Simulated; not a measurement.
# Sn_Sr (−1) in a 54-atom cell of SrO (Fm-3m), part 2 of 2

How does the lattice of SrO (Fm-3m) respond to Sn_Sr at charge −1, and which states lie at the filling edge? The model is a cell of 54 host atoms with 1 Sr taken out and 1 Sn put in.

Plane-wave PAW DFT, r2SCAN; relaxation and single points of a defect supercell at fixed charge in a uniform background.

So far: The starting structure; Geometry, r2SCAN.

### 3. Single point on the relaxed structure

Level of this step: plane-wave PAW DFT, r2SCAN; single point of a charged defect supercell on the structure relaxed with r2SCAN; PAW set soft_1.

The relaxed structure is kept and the sampling changed to a 2×2×2 shifted mesh. This run also reports how far each state near the gap is spread, and the spin density at the nuclei.

The sampling is now a 2×2×2 shifted mesh.

The input, qm1_M1.point/input.yaml:

```yaml
crystal:
  checkpoint: "../qm1_M1.relax.run"
  host: checkpoint
total_charge: -1
basis:
  ecutwfc: 500
  xc_grid: 2
hamiltonian:
  xc: r2scan
  pseudopotentials: { kind: paw, paw: { folder: soft_1 } }
kpoints:
  mp_grid: { grid: [2, 2, 2], shift: [0.5, 0.5, 0.5] }
magnetization:
  spin_polarized: true
  initial_magnetization: 1
  spin_locking: { lock_magnetization: hard }
scf:
  occupations: { method: fermi_dirac, width: 0.01 }
  max_iter: 100
output:
  forces: true
  eigenvalues: true
  charged_corrections:
    epsilon: 3.86
    static_epsilon: 21.43
    defect_position: [0.5, 0.5, 0.5]
  eigenstates: { localisation: true }
  populations: true
  efg: {}
checkpoint:
  read: "../qm1_M1.relax.run"
  write: "../qm1_M1.point.run"
  compress: false
  write_wavefunctions: false
  write_every: 100000
```

Command:

```
$ dft run input.yaml --threads 4 --pin off --max-ram 15073MiB --backend cpu --events-out ev --progress --plain --runs-dir out
```

Numbers of over 12 decimals in the logs are rounded to 6 here.

What it wrote:

```text
[...]
crystal.checkpoint: the structure is that of <dir>, a `relax` run, at its step 13: its result, under r2scan at a charge of -1 e; 54 atoms read, 0 with a starting moment; crystal.structure_sha256 for this input is
Sr, Sn: output.efg is read without spin–orbit coupling, which moves field gradients at and beside such atoms by some per cent and up to a factor of two; PAW files take it under magnetization.noncollinear and magnetization.spin_orbit
[...]
Crystal: 54 atoms, lattice volume = 927.516 Å³
Basis set: ecut = 500 eV, 23505 PW (Γ), exchange–correlation on 160×160×160 points (8 copies of the dense FFT grid, shifted against one another)
Bands: 273, of which v1, the nominal top of the filled ones, is band 219 counted from 1 (218 counted from 0)
Symmetry: 1 space group operations
[...]
k-points: 4 of 8 (time reversal used)
[...]
Stability of the state it starts from, as read at its close in the collinear treatment: not read, because the mixer in use, unlike msr1, does not test its closes by its own steps (another_mixer); its run was given moments
Starting moments: Σ|m| = 1 μB on 54 of 54 sites; this step starts from the density that it was given
[...]
SCF iter  10: F=-113898.769369 eV  HF=-113898.769369 eV  |F-HF|=3.46e-9  |Δ(HF+E_count)|=   3.44e-8  Δρ=7.29e-7 (↑7.29e-7 ↓7.28e-7)  dr2=9.13e-9  dr2_τ=2.58e-10  dr2_m=3.74e-11  M=1.000 μB ∫|m|=1.130 μB  ethr=8.33e-12  ⟨swp⟩=3.6  Hψ=5899  notcnv=0
SCF 1 converged in 10 iterations: F = -113898.769369 eV  dr2 = 9.13e-9
[...]
this state was not tested for a lower state beside it, because the mixer in use, unlike msr1, does not test its closes by its own steps (another_mixer; see scf.mixing.algorithm and scf.lower_state_search)
SCF converged after 10 iterations
Magnetization: 1.0000 μB (219.0000 up, 218.0000 down)
Absolute magnetization: 1.1243 μB (∫|ρ↑−ρ↓|, with the PAW one-centre terms)
[...]
Per-site moments (μB) at R_I (Å): [(0.011174, 1.062123), (-0.000801635, 1.039327), (0.011281, 1.062592), [... 51 left out ...]
Free energy (F): -113898.769369 eV
[...]
Internal energy: -113898.768049 eV  (E = F + TS)
E sigma→0 (E₀):  -113898.768709 eV
Entropy (-TS):   -0.001320 eV (-0.024 meV/atom)
Fermi energy:    11.711354 (↑ 11.815127, ↓ 10.236072) eV
[...]
--- Forces (eV/Å), atoms counted from 1 ---
  atom   1  Sr    -0.02802311    -0.02459331    -0.00211342
  atom   2  O      0.01359524     0.01177213    -0.01129968
  [... 22 atoms left out ...]
  atom  25  Sr    -0.00197575    -0.00365512     0.00353090
  [... 1 atom left out ...]
  atom  27  Sn    -0.02682335    -0.03041714     0.03450105
  [... 2 atoms left out ...]
  atom  30  O     -0.00661244    -0.00652791     0.00652843
  atom  31  Sr     0.00503377    -0.00665392    -0.00158159
  [... 2 atoms left out ...]
  atom  34  O      0.00379836     0.02314604    -0.01274516
  [... 1 atom left out ...]
  atom  36  O     -0.01013362     0.02574508    -0.00592436
  [... 6 atoms left out ...]
  atom  43  Sr    -0.00319831     0.00321440    -0.00228356
  [... 2 atoms left out ...]
  atom  46  O      0.02381663     0.00829548    -0.01466200
  [... 1 atom left out ...]
  atom  48  O      0.02531665    -0.01101985    -0.00751874
  [... 3 atoms left out ...]
  atom  52  O      0.00914257     0.00908666    -0.02363944
  [... 2 atoms left out ...]
  max |Σ_I F_I| component: 3.93e-3 eV/Å
--- PAW observables at the nuclei: V_zz in 10²¹ V/m², potentials from the cell's mean, atoms counted from 1 ---
  [... 48 lines on atoms farther from the defect left out ...]
  atom  25  Sr V_zz =    +2.704421   η = 0.3049   by run symmetry: allowed
            electrostatic potential = -5511.282225 V   contact ρ = 414135.560125 e/Å³   contact ρ_s (e/Å³): all electrons -0.055341, valence -0.062592
  [... 2 lines on atoms farther from the defect left out ...]
  atom  27  Sn V_zz =    -9.327697   η = 0.0477   by run symmetry: allowed
[...]
atom  30  O  V_zz =    +4.784834   η = 0.0468   by run symmetry: allowed
[...]
atom  31  Sr V_zz =    +2.618445   η = 0.4472   by run symmetry: allowed
[...]
atom  34  O  V_zz =    -0.451170   η = 0.8013   by run symmetry: allowed
[...]
atom  36  O  V_zz =    +4.786103   η = 0.0472   by run symmetry: allowed
[...]
atom  43  Sr V_zz =    +2.625401   η = 0.4376   by run symmetry: allowed
[...]
atom  46  O  V_zz =    -0.456666   η = 0.7900   by run symmetry: allowed
[...]
atom  48  O  V_zz =    +4.777934   η = 0.0480   by run symmetry: allowed
[...]
atom  52  O  V_zz =    -0.475401   η = 0.7554   by run symmetry: allowed
[...]
--- Charged-cell corrections in eV (Makov–Payne, q = -1.000 e, ε = 3.860 of the electrons, 21.430 with the ions) ---
[...]
E_corr1          = +0.552417  (monopole, q²α_M/2εL)
  F Makov-Payne    = n/a  (the rows are of the electrons' constant alone; dft place-levels tells what screens the charge)
[...]
--- Band table (eV; the first three rows and the last of 8) ---
[...]
[... further k-points left out ...]
--- Löwdin populations: 54 sites ---
  site symbol       q [e]    m [muB]
     0     Sr      8.3330     0.0011
     1      O      7.3815    -0.0021
  [... 22 atoms left out ...]
    24     Sr      8.3329     0.0010
  [... 1 atom left out ...]
    26     Sn     13.3805     0.0115
  [... 2 atoms left out ...]
    29      O      7.1950    -0.0001
    30     Sr      8.3328     0.0010
  [... 2 atoms left out ...]
    33      O      7.3346    -0.0003
  [... 1 atom left out ...]
    35      O      7.1951    -0.0002
  [... 6 atoms left out ...]
    42     Sr      8.3328     0.0010
  [... 2 atoms left out ...]
    45      O      7.3347    -0.0003
  [... 1 atom left out ...]
    47      O      7.1952    -0.0002
  [... 3 atoms left out ...]
    51      O      7.3349    -0.0002
  [... 2 atoms left out ...]
  spilling = 0.019499 (of n_electrons = 437.000000)
```

Run time: 5.4 min. Hardware: 4 threads of Arm Neoverse V1, shared host; peak memory 6.6 GiB; 20 min of CPU time.

In the SCF lines HF is the Harris–Foulkes energy and dr2 the Hartree energy of the density residual, in eV; the loop may stop once dr2 is under the threshold and the program's other checks hold. Hψ counts applications of the Hamiltonian.

Under r2SCAN at a 2×2×2 shifted mesh the largest force component on this structure is 0.07 eV/Å.

From eigenstates.tsv, first k-point; energies on the run's zero. The participation number counts the atoms that a state is spread over, of 54; bands count from 0.

| spin | band | energy (eV) | occupation | participation | largest share on | share |
| --- | --- | --- | --- | --- | --- | --- |
| down | 212 | 7.338 | 1.00 | 16.9 | O34 | 0.13 |
| down | 213 | 7.356 | 1.00 | 19.4 | O52 | 0.14 |
| down | 214 | 7.369 | 1.00 | 19.6 | O46 | 0.09 |
| down | 215 | 7.431 | 1.00 | 19.9 | O52 | 0.11 |
| down | 216 | 7.432 | 1.00 | 20.8 | O34 | 0.10 |
| down | 217 | 8.801 | 1.00 | 7.2 | Sn27 | 0.27 |
| down | 218 | 11.842 | 0.00 | 48.6 | Sr1 | 0.03 |
| down | 219 | 11.888 | 0.00 | 48.1 | Sr51 | 0.03 |
| down | 220 | 11.890 | 0.00 | 48.0 | Sr51 | 0.03 |
| down | 221 | 12.268 | 0.00 | 37.8 | Sn27 | 0.08 |
| down | 222 | 12.351 | 0.00 | 47.3 | Sr17 | 0.04 |
| up | 213 | 7.356 | 1.00 | 19.4 | O52 | 0.14 |
| up | 214 | 7.369 | 1.00 | 19.7 | O46 | 0.09 |
| up | 215 | 7.431 | 1.00 | 20.4 | O52 | 0.10 |
| up | 216 | 7.433 | 1.00 | 21.2 | O34 | 0.09 |
| up | 217 | 8.795 | 1.00 | 7.3 | Sn27 | 0.27 |
| up | 218 | 11.789 | 0.94 | 48.4 | Sr1 | 0.03 |
| up | 219 | 11.848 | 0.04 | 48.1 | Sr5 | 0.03 |
| up | 220 | 11.850 | 0.03 | 47.9 | Sr51 | 0.03 |
| up | 221 | 12.223 | 0.00 | 39.2 | Sn27 | 0.08 |
| up | 222 | 12.310 | 0.00 | 47.4 | Sr17 | 0.04 |
| up | 223 | 12.323 | 0.00 | 46.8 | Sr5 | 0.04 |

Löwdin populations of the atoms near the centre, and their excess over far atoms of the same element, which can also hold differences between inequivalent host sites (the log counts sites from 0):

| atom | distance from the centre (Å) | electrons | excess |
| --- | --- | --- | --- |
| Sn27 | 0.32 | 13.381 | - |
| O30 | 2.44 | 7.195 | -0.181 |
| O36 | 2.45 | 7.195 | -0.181 |
| O48 | 2.45 | 7.195 | -0.181 |
| O34 | 2.81 | 7.335 | -0.041 |
| O46 | 2.81 | 7.335 | -0.041 |
| O52 | 2.82 | 7.335 | -0.041 |
| Sr25 | 3.56 | 8.333 | 0.002 |

The atoms' spheres hold 0.23 of the 1 μB, none over 0.02 μB.

Contact couplings A = (2/3) μ0 ge μB gN μN ρs / (2S h), for each element's most abundant magnetic isotope:

| atom | isotope | distance from the centre (Å) | contact spin density (e/Å³) | A (MHz) |
| --- | --- | --- | --- | --- |
| Sn27 | 119Sn | 0.32 | -0.0478 | 11.9 |
| Sr3 | 87Sr | 6.31 | -0.0841 | 2.4 |
| Sr53 | 87Sr | 6.31 | -0.0841 | 2.4 |
| Sr1 | 87Sr | 6.31 | -0.0835 | 2.4 |
| Sr47 | 87Sr | 6.31 | -0.0830 | 2.4 |
| Sr35 | 87Sr | 6.31 | -0.0829 | 2.4 |
| Sr51 | 87Sr | 6.32 | -0.0826 | 2.4 |
| Sr7 | 87Sr | 6.31 | -0.0814 | 2.3 |
| Sr19 | 87Sr | 6.31 | -0.0814 | 2.3 |
| Sr5 | 87Sr | 5.15 | -0.0810 | 2.3 |

From the caveats of place-levels on the r2SCAN run of this state at a 2×2×2 shifted mesh, each cut to its opening words:

- charge −1 (1 μB): it parts from the run at its places by a charge that spreads by about 3.6 Å along one vector (1.5 Å or more is wide), by its potential at epsilon 3.86, taken [...]
- charge −1 (1 μB): a band-filling correction moves a carrier to the host's band edge, which changes its energy by -0.389 eV
- charge −1 (1 μB): its alignment with the host at atomic sites is doubtful: the cell is too small to show whether the defect's potential has decayed: take a larger one
- charge −1 (1 μB): the far atoms show a dipole or second moment of the defect's charge, for which the correction takes or leaves out 0.064 eV: further moments aren't read, and [...]
- charge −1 (1 μB): its moments are held at its close (magnetization.spin_locking), by a field of 0.090 eV a Bohr magneton, and its energy and levels are of the state that this [...]
- charge −1 (1 μB): flagged: stability check not made

### 4. Summary of results

| Item | Value |
| --- | --- |
| charge | −1 |
| total moment | 1.00 μB, locked in the input |
| energy gained in the first finished relaxation of this state as set up | 0.61 eV, from the randomly displaced start |
| largest displacement from the ideal sites | 0.32 Å |
| neighbours of Sn27 | O 2.26, O 2.26, O 2.26, O 3.01, O 3.01, O 3.01 Å |
| move of Sn27 off its site | 0.32 Å |
| states at the filling edge | highest filled above lowest empty |

At charge −1 the cell relaxes by 0.61 eV from its start (a figure that depends in part on that start) in its first finished relaxation; after the last one (r2SCAN) atoms stand up to 0.32 Å from the ideal sites. place-levels (r2SCAN) holds charge −1 at 1 μB, and puts (0/−1) at 3.83 eV (with band filling) above the valence top, with a gap of 3.80 eV. The energy fell by 0.610 eV from the randomly displaced start; against the sites as typed, Sn27 ends farthest off, by 0.32 Å, once the mean shift is taken out. Against a neutral run at the same places, place-levels reads the difference in charge as wide (3.63 Å where it is widest against the cell, wide from 1.55 Å); the carrier so read can be that of either run. Under r2SCAN at a 2×2×2 shifted mesh, the highest filled level lies above the lowest empty one, over k-points or spin channels, under a smearing of 0.01 eV. Under r2SCAN at a 2×2×2 shifted mesh, the place-levels run that reads this state adds a band-filling term of -0.39 eV, which it does where it finds carriers beyond a band edge of the host. Under r2SCAN the spin or a carrier reads as spread out; as far as it is, those hyperfine couplings shrink as the cell grows and aren't those of a centre alone. What this leaves open: r2SCAN makes the gap too small and tends to spread out bound carriers; spin–orbit coupling, which can matter with heavy atoms, is left out.

[Logs are printed without paths, hosts, clocks, repeated set-up lines and the standing remarks that a program may print on its own settings, such as how far it seeks lower states.]

[Hosts, paths, dates, database ids (printed as entryN), source tags and the programs' standing remarks are cut or masked in the printed files.]

[A defect's name tells the site on which it was built; relaxed atoms can leave that site.]

[For some hosts the program warned that the k-mesh of the response run may be too coarse for force constants and the static dielectric constant; such warnings are not shown here.]
